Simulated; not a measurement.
## SnSe2 (P-3m1): G0W0 levels on several kinds of atomic data

Wanted: the error that frozen cores and pseudisation leave in GW for SnSe2 (P-3m1).

Program: an electronic-structure code. Level of theory: G0W0 on PBE, plane waves, several kinds of atomic data. Results are calculated unless marked as measured.

**1. Set-up**

It takes space group P-3m1 (No. 164, trigonal). Conventional cell: a = 3.811 Å, b = 3.811 Å, c = 6.136 Å, α = 90.00°, β = 90.00°, γ = 120.00°. Nearest to Sn lie 6 Se at 2.72 Å. Nearest to Se lie 3 Sn at 2.72 Å. Farther neighbours and most contacts between anions are not listed.

Geometry: measured cell, ions relaxed with PBE. The runs that relaxed it are not among those shown.

**2. PAW set soft_1 data**

G0W0 replaces the xc potential by the self-energy, built once from these orbitals. Only a window of levels is corrected, while the sums run over the empty bands that the input names. This step takes PAW set soft_1 files.

This step: G0W0 on PBE, plane waves, PAW; PAW set soft_1.

input.yaml reads:

```yaml
crystal:
  lattice:
    - [3.811, 0.0, 0.0]
    - [-1.9055, 3.3004228138, 0.0]
    - [0.0, 0.0, 6.136]
  atoms:
    - { symbol: Sn, position: [0.0, 0.0, 0.0] }
    - { symbol: Se, position: [0.3333333333, 0.6666666667, 0.2614399677] }
    - { symbol: Se, position: [0.6666666667, 0.3333333333, 0.7385600323] }
kpoints:
  mp_grid: { grid: [6, 6, 2] }
hamiltonian:
  xc: pbe
  pseudopotentials: { kind: paw, paw: { folder: soft_1 } }
scf:
  occupations: { method: fixed }
gw:
  n_empty_bands: 321
  ecut_chi: 150.0
  qp_bands: [v6, c3]
  qp_kpoints: [[0, 0, 0]]
  screening: { model: contour_deformation }
```

Launch:

```console
dft run input.yaml --threads 2 --pin off --max-ram 73728MiB --backend cuda --events-out ev --progress --plain --runs-dir out --devices 1 --max-vram 13GiB
```

Numbers of over 12 decimals in the logs are rounded to 6 here.

The program printed:

```text
GPUs: using 1 of 1 available (devices: 1).
Engine: dft, x86_64-unknown-linux-gnu
Pseudopotentials: kind: paw
Pseudopotential: Sn, paw, valence charge 14, recommended cutoff 420 eV (normal), soft_1/Sn.paw
Pseudopotential: Se, paw, valence charge 16, recommended cutoff 420 eV (normal), soft_1/Se.paw
Functional definition: PBE
  parameter kappa = 0.804
  parameter beta = 0.066725
  exchange = pbe_x(kappa = kappa, mu = beta*pi^2/3)
  correlation = pbe_c(beta = beta)
device memory: the entry about to start is reckoned to put 0.7 GiB on a device that reports 55.1 GiB free (of which the cap on the GPU budget leaves the run 13.0 GiB)
GPU FFT provider: cuFFT
GPU libraries: cuBLAS 13.8.2, cuFFT 12.4.0, cuSOLVER 12.3.4
Crystal: 3 atoms, lattice volume = 77.178 Å³
Basis set: ecut = 420 eV, 1485 PW (Γ)
Bands: 28, of which v1, the nominal top of the filled ones, is band 23 counted from 1 (22 counted from 0)
Symmetry: 12 space group operations
Space group: P-3m1 (ITA 164), of the structure as read, at distance tolerance 4.3e-5 Å
k-points: 14 of 72
Non-local potential: Sn, projectors of the file, l = 0: 2, l = 1: 2, l = 2: 2, l = 3: 1
Non-local potential: Se, projectors of the file, l = 0: 2, l = 1: 2, l = 2: 3, l = 3: 1
PAW form: soft (Blöchl's): semilocal exchange-correlation on the pseudo side does not see the compensation charge
PAW one-centre angular grid: Sn, 590 points (default); XC on 64 Gauss nodes
PAW one-centre angular grid: Se, 590 points (default); XC on 64 Gauss nodes
Initial density: superposition of atomic densities (chi_scale 0.1, normalization cell, long waves kept (reshape's long-wave potential 0.10 eV rms))
Initial wavefunctions: pseudopotential atomic-orbital guess
GPU buffer pool allocated for 32805 grid points (all kernels)
GPU transforms: local potential and band sums: pruned to the plane-wave sphere, on 25×25×45
Functional: x = pbe(κ = 0.804, μ = 0.219515), c = pbe(β = 0.066725)
SCF iter   1: F=—  HF=-16963.829769 eV  |F-HF|=—  |Δ(HF+E_count)|=         —  Δρ=3.24e-2  dr2=1.67e0  ethr=3.10e-3  ⟨swp⟩=5.0  Hψ=1439  notcnv=0  defer=38
preconditioner: auto → Resta (q_TF=auto, 2.503 Å⁻¹)  ε∞=4.0  [insulator: Δε(μ)=0.622 eV  Ē_g=9.786 eV  n_scr=22 (ndim 8)  ℏωp=16.9 eV  f_vac=0.027  ε∞_Penn≈4.0]
SCF iter   2: F=—  HF=-16963.475685 eV  |F-HF|=—  |Δ(HF+E_count)|=   3.54e-1  Δρ=1.63e-2  dr2=2.37e-1  ethr=3.10e-3  ⟨swp⟩=2.0  Hψ=566  notcnv=0  defer=16
SCF iter   3: F=—  HF=-16963.425991 eV  |F-HF|=—  |Δ(HF+E_count)|=   4.97e-2  Δρ=5.33e-3  dr2=1.79e-2  ethr=5.14e-4  ⟨swp⟩=2.0  Hψ=474  notcnv=0  defer=38
SCF iter   4: F=—  HF=-16963.426173 eV  |F-HF|=—  |Δ(HF+E_count)|=   1.82e-4  Δρ=1.08e-3  dr2=1.36e-3  ethr=3.90e-5  ⟨swp⟩=2.0  Hψ=722  notcnv=0  defer=40
SCF iter   5: F=—  HF=-16963.426364 eV  |F-HF|=—  |Δ(HF+E_count)|=   1.90e-4  Δρ=5.10e-4  dr2=2.05e-4  ethr=2.95e-6  ⟨swp⟩=2.0  Hψ=730  notcnv=0  defer=40
SCF iter   6: F=—  HF=-16963.426670 eV  |F-HF|=—  |Δ(HF+E_count)|=   3.06e-4  Δρ=1.34e-4  dr2=1.73e-5  ethr=4.47e-7  ⟨swp⟩=3.0  Hψ=730  notcnv=0  defer=40
SCF iter   7: F=—  HF=-16963.426703 eV  |F-HF|=—  |Δ(HF+E_count)|=   3.33e-5  Δρ=4.07e-5  dr2=1.25e-6  ethr=3.77e-8  ⟨swp⟩=3.0  Hψ=756  notcnv=0  defer=17
SCF iter   8: F=-16963.426708 eV  HF=-16963.426708 eV  |F-HF|=1.97e-7  |Δ(HF+E_count)|=   4.22e-6  Δρ=7.86e-6  dr2=9.42e-8  ethr=2.17e-10  ⟨swp⟩=8.1  Hψ=1816  notcnv=0
SCF 1 converged in 8 iterations: F = -16963.426708 eV  dr2 = 9.42e-8
[...]
device memory: the entry about to start is reckoned to put 0.8 GiB on a device that reports 56.3 GiB free (of which the cap on the GPU budget leaves the run 13.0 GiB)
NSCF: frozen V_eff on 14 k-points, pencils in batches of 32, up to order 112
[...]
device memory: the entry about to start is reckoned to put 2.9 GiB on a device that reports 57.6 GiB free (of which the cap on the GPU budget leaves the run 13.0 GiB)
NSCF: frozen V_eff on 14 k-points
G₀W₀ screening: q 1/14
[... further progress lines ...]
SCF converged after 8 iterations
Free energy (F): -16963.426708 eV
Harris-Foulkes:  -16963.426708 eV  (|F-HF|=1.97e-7)
Internal energy: -16963.426708 eV  (E = F + TS)
E sigma→0 (E₀):  -16963.426708 eV
Fermi energy:    7.886472 eV
--- Per-component energies (eV) ---
  E_band       = -866.954571
  E_kinetic    = 390.048804
  E_local      = -6546.937552  (includes V_loc(G=0)·N_el)
  E_nonlocal   = -563.574110
  E_hartree    = 3408.526551
  E_xc         = -295.614412
  E_vxc        = -260.572693  (∫ρ·V_xc dr)
  E_paw        = -8631.687221  (= ΣΔE_a)
  E_vpaw       = -702.968257  (= ΣTr[D̂ρ^β])
  E_aug_tail   = -0.000477  (compensation charges beyond the density's cutoff)
  E_ewald      = -4724.188291
  E_smearing   = -0.000000  (= −TS)
  E_closure    = 0.000000  (closes the sum)
  Σ components = -16963.426708   (vs F -16963.426708, Δ=0.00e0)
--- Band table (eV; the first three rows and the last of 14) ---
  k-point 0: bands = [... 19 lower, 7.4037, 7.6099, 7.6099, 7.7861, 8.8792, 11.0734, 12.6075, 12.6075, ... 1 higher]
  k-point 1: bands = [... 19 lower, 7.2661, 7.2661, 7.8237, 7.8237, 10.4989, 10.9433, 12.2894, 12.2894, ... 1 higher]
  k-point 2: bands = [... 19 lower, 6.3815, 6.5909, 7.8488, 7.8865, 10.1140, 11.6588, 12.6658, 12.9671, ... 1 higher]
  k-point 13: bands = [... 19 lower, 3.7753, 4.2249, 7.5312, 7.5312, 10.1897, 12.2193, 12.2193, 13.7621, ... 1 higher]
--- G₀W₀: contour deformation, 8 samples at zero and on the imaginary axis and 1 off it, 72 q-points, 321 empty bands' worth ---
  eigenvalues of the whole cell's RPA ε∞ on this k-mesh (on a slab, of 1 + 4πα/V) = 10.9157, 13.8019, 13.8019; static W/v taken at q = 0 is 0.082032
  bands read: the sum over 344 bands ends inside a degenerate multiplet in 2 slots, whose members it reads at an even weight; the widest, k=12: bands 344 to 345 (counted from 1) at 1/2 each
    ik  band        ε_KS         Σx   Σc(E_QP)       V_xc       Z   E_QP_lin       E_QP  E_QP is
     0    18      1.5657   -18.4424     3.7505   -14.1166  0.6828     0.9700     0.9905  root
     0    19      7.4037   -17.3192     1.6176   -15.1567  0.7256     6.8458     6.8587  root
     0    20      7.4037   -17.3192     1.6176   -15.1567  0.7256     6.8458     6.8587  root
     0    21      7.6099   -17.4734     1.5574   -15.4210  0.7195     7.1039     7.1149  root
     0    22      7.6099   -17.4734     1.5574   -15.4210  0.7195     7.1039     7.1149  root
     0    23      7.7861   -17.8193     1.7363   -15.5486  0.7232     7.2394     7.2517  root
     0    24      8.8792   -11.8789    -3.2908   -15.2118  0.7657     8.9213     8.9213  root
     0    25     11.0734    -8.1573    -4.0984   -12.2757  0.7760    11.0934    11.0934  root
     0    26     12.6075    -8.8191    -4.6761   -13.5878  0.7551    12.7005    12.7001  root
```

It took 9.2 s on 1 × NVIDIA H100 80GB HBM3 (shared by 6 runs) with 2 threads of AMD EPYC 7R13 (Zen 3), shared host; peak memory 1.3 GiB.

Numbers from this step:

```
bands summed                                 : 344
RPA ε∞ on this mesh (eigenvalues)            : 10.92, 13.80, 13.80
plane waves in the screening matrix          : 313
q-points in the mesh                         : 72
least direct G0W0 gap on the computed points : 1.670 eV
```

**3. Hard PAW data**

This step: G0W0 on PBE, plane waves, PAW.

Edit input.yaml of step 2 so:

```diff
@@ -13,3 +13,3 @@
   xc: pbe
-  pseudopotentials: { kind: paw, paw: { folder: soft_1 } }
+  pseudopotentials: { kind: paw, source: dft }
 scf:
```

The program printed:

```text
GPUs: using 1 of 1 available (devices: 1).
[...]
GPU FFT provider: cuFFT
GPU libraries: cuBLAS 13.8.2, cuFFT 12.4.0, cuSOLVER 12.3.4
Crystal: 3 atoms, lattice volume = 77.178 Å³
Basis set: ecut = 640 eV, 2827 PW (Γ)
Bands: 33, of which v1, the nominal top of the filled ones, is band 27 counted from 1 (26 counted from 0)
[... 1 set-up line left out ...]
[...]
k-points: 14 of 72
[...]
GPU buffer pool allocated for 55296 grid points (all kernels)
[...]
SCF iter   1: F=—  HF=-20665.472971 eV  |F-HF|=—  |Δ(HF+E_count)|=         —  Δρ=4.73e-2  dr2=3.80e0  ethr=3.10e-3  ⟨swp⟩=4.7  Hψ=1510  notcnv=0  defer=50
[...]
SCF iter   9: F=-20664.488693 eV  HF=-20664.488693 eV  |F-HF|=1.24e-8  |Δ(HF+E_count)|=   2.82e-7  Δρ=2.35e-6  dr2=6.76e-9  ethr=1.85e-10  ⟨swp⟩=9.1  Hψ=1678  notcnv=0
SCF 1 converged in 9 iterations: F = -20664.488693 eV  dr2 = 6.76e-9
[...]
NSCF: frozen V_eff on 14 k-points
[...]
G₀W₀ screening: q 1/14
[... further progress lines ...]
SCF converged after 9 iterations
Free energy (F): -20664.488693 eV
[...]
Internal energy: -20664.488693 eV  (E = F + TS)
E sigma→0 (E₀):  -20664.488693 eV
Fermi energy:    9.367155 eV
[...]
--- Band table (eV; the first three rows and the last of 14) ---
  k-point 0: bands = [... 23 lower, 8.8843, 9.0907, 9.0907, 9.2654, 10.3637, 12.5548, 14.0890, 14.0890, ... 2 higher]
  k-point 1: bands = [... 23 lower, 8.7467, 8.7467, 9.3045, 9.3045, 11.9832, 12.4244, 13.7705, 13.7705, ... 2 higher]
  k-point 2: bands = [... 23 lower, 7.8621, 8.0716, 9.3287, 9.3672, 11.5972, 13.1408, 14.1477, 14.4488, ... 2 higher]
  k-point 13: bands = [... 23 lower, 5.2555, 5.7054, 9.0113, 9.0113, 11.6718, 13.7008, 13.7008, 15.2429, ... 2 higher]
[...]
0    22      3.0456   -18.4357     3.7546   -14.1098  0.6821     2.4542     2.4744  root
     0    23      8.8843   -17.3173     1.6110   -15.1566  0.7257     8.3215     8.3345  root
     0    24      8.8843   -17.3173     1.6110   -15.1566  0.7257     8.3215     8.3345  root
     0    25      9.0907   -17.4658     1.5525   -15.4123  0.7196     8.5784     8.5897  root
     0    26      9.0907   -17.4658     1.5525   -15.4123  0.7196     8.5784     8.5897  root
     0    27      9.2654   -17.8162     1.7295   -15.5459  0.7234     8.7120     8.7246  root
     0    28     10.3637   -11.8682    -3.2890   -15.2008  0.7657    10.4073    10.4072  root
     0    29     12.5548    -8.1478    -4.0971   -12.2686  0.7764    12.5785    12.5785  root
     0    30     14.0890    -8.8013    -4.6689   -13.5710  0.7534    14.1904    14.1899  root
```

The job ended after 11 s (1 × NVIDIA H100 80GB HBM3 (shared by 6 runs) with 2 threads; peak memory 1.4 GiB).

Numbers from this step:

```
bands summed                                 : 348
RPA ε∞ on this mesh (eigenvalues)            : 10.86, 13.78, 13.78
plane waves in the screening matrix          : 313
q-points in the mesh                         : 72
least direct G0W0 gap on the computed points : 1.683 eV
```

**4. Norm-conserving data**

This step: G0W0 on PBE, plane waves, norm-conserving pseudopotentials.

Edit input.yaml of step 3 so:

```diff
@@ -13,3 +13,3 @@
   xc: pbe
-  pseudopotentials: { kind: paw, source: dft }
+  pseudopotentials: { kind: nc }
 scf:
```

The program printed:

```text
GPUs: using 1 of 1 available (devices: 1).
[...]
GPU FFT provider: cuFFT
GPU libraries: cuBLAS 13.8.2, cuFFT 12.4.0, cuSOLVER 12.3.4
Crystal: 3 atoms, lattice volume = 77.178 Å³
Basis set: ecut = 1170.089609 eV, 7055 PW (Γ)
Bands: 28, of which v1, the nominal top of the filled ones, is band 23 counted from 1 (22 counted from 0)
[... 1 set-up line left out ...]
[...]
k-points: 14 of 72
[...]
0    21      8.2650   -17.4686     1.5691   -15.4172  0.7190     7.7720     7.7827  root
     0    22      8.2650   -17.4686     1.5691   -15.4172  0.7190     7.7720     7.7827  root
     0    23      8.4516   -17.8059     1.7472   -15.5458  0.7227     7.9273     7.9386  root
     0    24      9.5228   -11.8950    -3.2663   -15.2220  0.7653     9.5834     9.5833  root
     0    25     11.7243    -8.1568    -4.0907   -12.2838  0.7759    11.7606    11.7606  root
     0    26     13.2613    -8.8073    -4.6697   -13.5882  0.7542    13.3730    13.3724  root
[key lines of the parts left out:]
SCF converged after 8 iterations
Free energy (F): -8806.918984 eV
Fermi energy:    8.541237 eV
```

It took 15 s on 1 × NVIDIA H100 80GB HBM3 (shared by 6 runs) with 2 threads; peak memory 1.8 GiB.

Numbers from this step:

- bands summed: 344
- RPA ε∞ on this mesh (eigenvalues): 11.15, 13.87, 13.87
- plane waves in the screening matrix: 313
- least direct G0W0 gap on the computed points: 1.645 eV

**5. All-electron data**

This step: G0W0 on PBE, plane waves, all-electron datasets made for the crystal.

Edit input.yaml of step 4 so:

```diff
@@ -13,3 +13,3 @@
   xc: pbe
-  pseudopotentials: { kind: nc }
+  pseudopotentials: { kind: all_electron }
 scf:
```

The program printed:

```text
GPUs: using 1 of 1 available (devices: 1).
[...]
GPU FFT provider: cuFFT
GPU libraries: cuBLAS 13.8.2, cuFFT 12.4.0, cuSOLVER 12.3.4
Crystal: 3 atoms, lattice volume = 77.178 Å³
Basis set: ecut = 2805 eV, 26021 PW (Γ), exchange–correlation on 144×144×216 points (8 copies of the dense FFT grid, shifted against one another)
Bands: 71, of which v1, the nominal top of the filled ones, is band 59 counted from 1 (58 counted from 0)
[...]
0    57     11.9438   -17.4657     1.5583   -15.4200  0.7197    11.4459    11.4565  root
     0    58     11.9438   -17.4657     1.5583   -15.4200  0.7197    11.4459    11.4565  root
     0    59     12.1177   -17.8163     1.7351   -15.5541  0.7234    11.5786    11.5906  root
     0    60     13.2175   -11.8730    -3.2863   -15.2136  0.7658    13.2719    13.2718  root
     0    61     15.4081    -8.1466    -4.0973   -12.2743  0.7753    15.4384    15.4384  root
     0    62     16.9416    -8.7976    -4.6618   -13.5762  0.7675    17.0593    17.0584  root
[key lines of the parts left out:]
SCF converged after 9 iterations
Free energy (F): -300341.726387 eV
Fermi energy:    12.220266 eV
```

The job ended after 69 s (1 × NVIDIA H100 80GB HBM3 (shared by 6 runs) with 2 threads; peak memory 4.3 GiB; 1.9 min of CPU time).

Numbers from this step:

- bands summed: 380
- RPA ε∞ on this mesh (eigenvalues): 10.85, 13.77, 13.77
- plane waves in the screening matrix: 313
- least direct G0W0 gap on the computed points: 1.681 eV

**6. The levels at Γ**

PBE levels at Γ, in eV from the top filled level at Γ, which need not be the valence top:

| band | PAW set soft_1 | hard PAW | norm-conserving | all-electron |
| --- | --- | --- | --- | --- |
| v6 | -6.220 | -6.220 | -6.221 | -6.219 |
| v5 | -0.382 | -0.381 | -0.393 | -0.380 |
| v4 | -0.382 | -0.381 | -0.393 | -0.380 |
| v3 | -0.176 | -0.175 | -0.187 | -0.174 |
| v2 | -0.176 | -0.175 | -0.187 | -0.174 |
| v1 | 0.000 | 0.000 | 0.000 | 0.000 |
| c1 | 1.093 | 1.098 | 1.071 | 1.100 |
| c2 | 3.287 | 3.289 | 3.273 | 3.290 |
| c3 | 4.821 | 4.824 | 4.810 | 4.824 |

G0W0 levels at Γ, in eV from the top filled level at Γ, which need not be the valence top:

| band | PAW set soft_1 | hard PAW | norm-conserving | all-electron |
| --- | --- | --- | --- | --- |
| v6 | -6.261 | -6.250 | -6.267 | -6.260 |
| v5 | -0.393 | -0.390 | -0.406 | -0.391 |
| v4 | -0.393 | -0.390 | -0.406 | -0.391 |
| v3 | -0.137 | -0.135 | -0.156 | -0.134 |
| v2 | -0.137 | -0.135 | -0.156 | -0.134 |
| v1 | 0.000 | 0.000 | 0.000 | 0.000 |
| c1 | 1.670 | 1.683 | 1.645 | 1.681 |
| c2 | 3.842 | 3.854 | 3.822 | 3.848 |
| c3 | 5.448 | 5.465 | 5.434 | 5.468 |

Times are wall times on 1 × NVIDIA H100 80GB HBM3 (shared by 6 runs) with 2 threads of AMD EPYC 7R13 (Zen 3), shared host, good to a factor of about two.

| data | cutoff (eV) | plane waves | electrons | time | host memory (GiB) |
| --- | --- | --- | --- | --- | --- |
| PAW set soft_1 | 420 | 1485 | 46.0 | 9.2 s | 1.3 |
| hard PAW | 640 | 2827 | 54.0 | 11 s | 1.4 |
| norm-conserving | 1170 | 7055 | 46.0 | 15 s | 1.8 |
| all-electron | 2805 | 26021 | 118.0 | 69 s | 4.3 |

**7. What came out**

- PAW set soft_1: direct gap at Γ 1.67 eV (start 1.09 eV)
- hard PAW: direct gap at Γ 1.68 eV (start 1.10 eV)
- norm-conserving: direct gap at Γ 1.64 eV (start 1.07 eV)
- all-electron: direct gap at Γ 1.68 eV (start 1.10 eV)
- settings: 6×6×2 mesh, 321 empty bands, screening to 150 eV

**Reading.** Against the all-electron run, the direct G0W0 gap at Γ differs by −0.01 eV (PAW set soft_1), +0.001 eV (hard PAW) and −0.04 eV (norm-conserving), and the starting gap by −0.01, −0.002 and −0.03 eV. The largest difference in any level is −0.04 eV, for c1 on norm-conserving data. All runs share mesh, empty bands and screening cutoff, which are modest; harder data converge more slowly in bands, so part of the differences is basis error. The many-body steps are scalar-relativistic: spin-orbit coupling is not in them.

[Paths, hosts, dates, memory and timing lines, banners, echoed tables and standing remarks are left out of the program output.]

[Logs are printed without paths, hosts, clocks, repeated set-up lines and the standing remarks that a program may print on its own settings, such as how far it seeks lower states.]

[Runs of the session that timed out or met a known fault of the program may be left out.]

[Cells called generated may have been cut or substituted from an entry of the Crystallography Open Database or the Materials Project.]

[Hosts, paths, dates, database ids (printed as entryN), source tags and the programs' standing remarks are cut or masked in the printed files.]
